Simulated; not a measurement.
# AlP (F-43m) under uniaxial strain along [001], part 2 of 2

Aim: how do the optical modes of AlP (F-43m) shift and split under this strain?

DFT PBE, scalar-relativistic, plane waves, PAW; PAW set soft_1.

So far, mean high-frequency dielectric constant: step 4 (modes at rest) 8.12; step 6 (strain 4 %) 8.20.

The database entry behind the starting cell differs from later determinations by our own check (0.1 to 0.3 % short, probably kX units), so it need not match the best structure at ambient conditions.

## (7) A member of the series: uniaxial strain of -4 % along [001] (continued)

Relaxation path:

| step | energy less that of the first step (eV) | largest force component (eV/Å) | pressure (GPa) | volume (Å³) |
| --- | --- | --- | --- | --- |
| 1 | 0.0000 | 0.0000 | 1.67 | 40.91 |
| 2 | -0.0006 | 0.0000 | 1.19 | 41.13 |
| 3 | -0.0006 | 0.0000 | 1.03 | 41.20 |
| 4* | -0.0006 | 0.0000 | 1.03 | 41.20 |

Relaxation steps marked * repeat the geometry before them on a plane-wave basis chosen anew for their cell, so energy and pressure can jump there.

The run keeps the 8 symmetry operations that it works with, so distortions that break them were not tested.

| conventional cell, symmetrised | before | after | change |
| --- | --- | --- | --- |
| a (Å) | 3.934 | 3.948 | +0.4 % |
| b (Å) | 3.934 | 3.948 | +0.4 % |
| c (Å) | 5.287 | 5.287 | -0.0 % |
| volume (Å³/atom) | 20.46 | 20.60 | +0.7 % |

Final coordinates:

```cif
data_structure
_symmetry_space_group_name_H-M 'P 1'
_symmetry_Int_Tables_number 1
_cell_length_a 3.8446
_cell_length_b 3.8446
_cell_length_c 3.9480
_cell_angle_alpha 59.107
_cell_angle_beta 59.107
_cell_angle_gamma 61.787
_cell_volume 41.20
loop_
_atom_site_label
_atom_site_type_symbol
_atom_site_fract_x
_atom_site_fract_y
_atom_site_fract_z
_atom_site_occupancy
Al1 Al 0.00000 0.00000 0.00000 1
P2 P 0.75000 0.75000 0.75000 1
```

This step gave:

| Item | Value |
| --- | --- |
| pressure | 1.031 GPa |
| gap on the k-mesh | 1.273 eV |
| volume per atom | 20.60 Å³ |

The forces vanish by symmetry.

The cell grew by 0.7 % in volume.

## (8) Zone-centre modes of the member: uniaxial strain of -4 % along [001]

The zone-centre modes follow for uniaxial strain of -4 % along [001], with the response to a field.

File input.yaml:

```yaml
crystal:
  lattice:
    - [0.0, 2.7916283425, 2.6434353958]
    - [2.7916283425, 0.0, 2.6434353958]
    - [2.7916283425, 2.7916283425, 0.0]
  atoms:
    - { symbol: Al, position: [0.0, 0.0, 0.0] }
    - { symbol: P, position: [0.75, 0.75, 0.75] }
kpoints:
  mp_grid: { grid: [12, 12, 12] }
hamiltonian:
  xc: pbe
  pseudopotentials: { kind: paw, paw: { folder: soft_1 } }
scf:
  occupations: { method: fixed }
output:
  eigenvalues: true
phonons:
  method: dfpt
  dielectric: true
  rigid_motions: translations
```

The run is started by

```console
dft run input.yaml --threads 4 --pin off --max-ram 10240MiB --backend cpu --events-out ev --progress --plain --runs-dir out
```

Elapsed: 45 s, on 4 threads of Arm Neoverse V2, shared host; peak memory 1.1 GiB.

This step gave:

```
sum-rule residual before enforcement                    : 3.85e-5 eV/Å²
miss of the charge sum rule                             : 2.24e-4 e
estimated error of the dielectric tensor                : 0.02206
estimated error of the Born charges                     : 0.007468 e
highest optical mode at the zone centre (no LO-TO term) : 434.2 cm⁻¹
lowest optical zone-centre mode                         : 426.2 cm⁻¹
mean high-frequency dielectric constant                 : 8.151
largest Born charge (third of the trace)                : 2.246 e
mean static dielectric constant                         : 10.40
top of the zone-centre spectrum with the field          : 492.2 cm⁻¹
```

Without the LO-TO term. Patterns of degenerate modes are one choice out of their space. Modes at Γ, with each element's share of the kinetic energy:

| mode | frequency (cm⁻¹) | symmetry | Al % | P % |
| --- | --- | --- | --- | --- |
| 1 | 0.0 | acoustic | 47 | 53 |
| 2 | 0.0 | acoustic | 47 | 53 |
| 3 | 0.0 | acoustic | 47 | 53 |
| 4 | 426.2 | B2 | 53 | 47 |
| 5 | 434.2 | E | 53 | 47 |
| 6 | 434.2 | E | 53 | 47 |

Transverse modes. Infrared lines, with heights relative to the strongest:

| position (cm⁻¹) | label | relative intensity |
| --- | --- | --- |
| 426 | B2 | 42 |
| 434 | E | 100 |

Without the LO-TO term the lowest optical mode is real, 426 cm⁻¹, and the highest lies at 434.2 cm⁻¹.

## (9) All members side by side

The members are set side by side, also those not shown above.

Stress is positive in compression; energies are extrapolated to zero smearing, and E0 is that at rest; the axis is the direction of the strain; the edges not held and the atoms are relaxed in each cell. State of the crystal along the series:

| strain (%) | stress along the axis (GPa) | free strain along [100] (%) | free strain along [010] (%) | E - E0 (meV/atom) | gap on mesh (eV) | ε∞ along the axis | ε∞ across the axis, mean | ε0 along the axis | ε0 across the axis, mean | largest Born charge in size, a third of the trace (e) | top mode with the field, highest of q along x, y and z (cm⁻¹) |
| --- | --- | --- | --- | --- | --- | --- | --- | --- | --- | --- | --- |
| -4 | 3.085 | 1.382 | 1.382 | 8.485 | 1.273 | 7.968 | 8.242 | 10 | 10.59 | 2.246 | 492.2 |
| -3 | 2.379 | 1.024 | 1.024 | 4.836 | 1.36 | 7.994 | 8.201 | 10.08 | 10.52 | 2.244 | 490 |
| -2 | 1.63 | 0.6748 | 0.6748 | 2.177 | 1.449 | 8.028 | 8.167 | 10.16 | 10.46 | 2.243 | 487.6 |
| -1 | 0.8375 | 0.3336 | 0.3336 | 0.5522 | 1.539 | 8.069 | 8.14 | 10.27 | 10.42 | 2.243 | 485 |
| 0 | 0.005522 | 0 | 0 | 0 | 1.632 | 8.119 | 8.119 | 10.38 | 10.38 | 2.245 | 482.3 |
| 1 | -0.871 | -0.3202 | -0.3202 | 0.5597 | 1.595 | 8.177 | 8.105 | 10.52 | 10.36 | 2.247 | 482.6 |
| 2 | -1.781 | -0.6341 | -0.6341 | 2.267 | 1.559 | 8.243 | 8.097 | 10.67 | 10.35 | 2.252 | 482.8 |
| 3 | -2.727 | -0.9381 | -0.9381 | 5.153 | 1.523 | 8.316 | 8.095 | 10.83 | 10.34 | 2.257 | 482.5 |
| 4 | -3.704 | -1.232 | -1.232 | 9.249 | 1.487 | 8.398 | 8.099 | 11.01 | 10.35 | 2.263 | 481.9 |

Without the LO-TO term; optical modes are counted from below at rest and tracked from member to member by their patterns, and modes that stay within 0.3 cm⁻¹ of each other stand once; labels, where given, are those at rest; the edges not held and the atoms are relaxed in each cell. Optical modes along the series:

| strain (%) | optical mode 1 T2, doublet (cm⁻¹) | optical mode 2 T2, singlet (cm⁻¹) |
| --- | --- | --- |
| -4 | 434.2 | 426.2 |
| -3 | 432.6 | 426.8 |
| -2 | 430.7 | 427 |
| -1 | 428.7 | 426.9 |
| 0 | 426.5 | 426.5 |
| 1 | 424 | 425.6 |
| 2 | 421.4 | 424.4 |
| 3 | 418.6 | 422.8 |
| 4 | 415.7 | 420.9 |

Value and slope at zero strain of a cubic (a lower polynomial where under five rows exist) through the rows within 2 % of rest. Slopes at rest:

| mode | frequency (cm⁻¹) | shift per percent of strain (cm⁻¹) | shift per GPa of compressive stress (cm⁻¹) |
| --- | --- | --- | --- |
| optical mode 1 T2, doublet | 426.5 | -2.34 | 2.74 |
| optical mode 2 T2, singlet | 426.5 | -0.66 | 0.77 |

## (10) Results

* members: 9
* highest optical mode at the zone centre (no LO-TO term), at rest: 426.5 cm⁻¹
* Young’s modulus along [001]: 85.5 GPa
* optical mode 1 T2, doublet, shift per percent: -2.34 cm⁻¹
* optical mode 2 T2, singlet, shift per percent: -0.66 cm⁻¹

**Reading.** The stress changes by 0.85 GPa for each percent, a Young’s modulus of 85 GPa along [001]. For each percent the free edge responds with -0.33 %. The strain lowers the symmetry: the level at 426.5 cm⁻¹ splits, into 434.2 and 426.2 cm⁻¹ at -4 %. Within 2 % of rest optical mode 2 T2, singlet bends away from a straight line, so a single slope holds only near rest. The fastest shift in the table of slopes is -2.3 cm⁻¹ for each percent (optical mode 1 T2, doublet), or 2.7 cm⁻¹ for each GPa of compressive stress. For small strain, the measured shift of a line that Raman or infrared light can see, divided by its slope, estimates the stress, if the state of stress is of this kind. For infrared-active modes these slopes hold for the transverse lines; longitudinal ones carry the field and shift otherwise. These are harmonic frequencies at zero temperature: anharmonic shifts, linewidths and thermal expansion are left out. Only the zone centre was solved, so an instability at another wavevector cannot show here.

[Logs are printed without paths, hosts, clocks, repeated set-up lines and the standing remarks that a program may print on its own settings, such as how far it seeks lower states.]

[Hosts, paths, dates, database ids (printed as entryN), source tags and the programs' standing remarks are cut or masked in the printed files.]
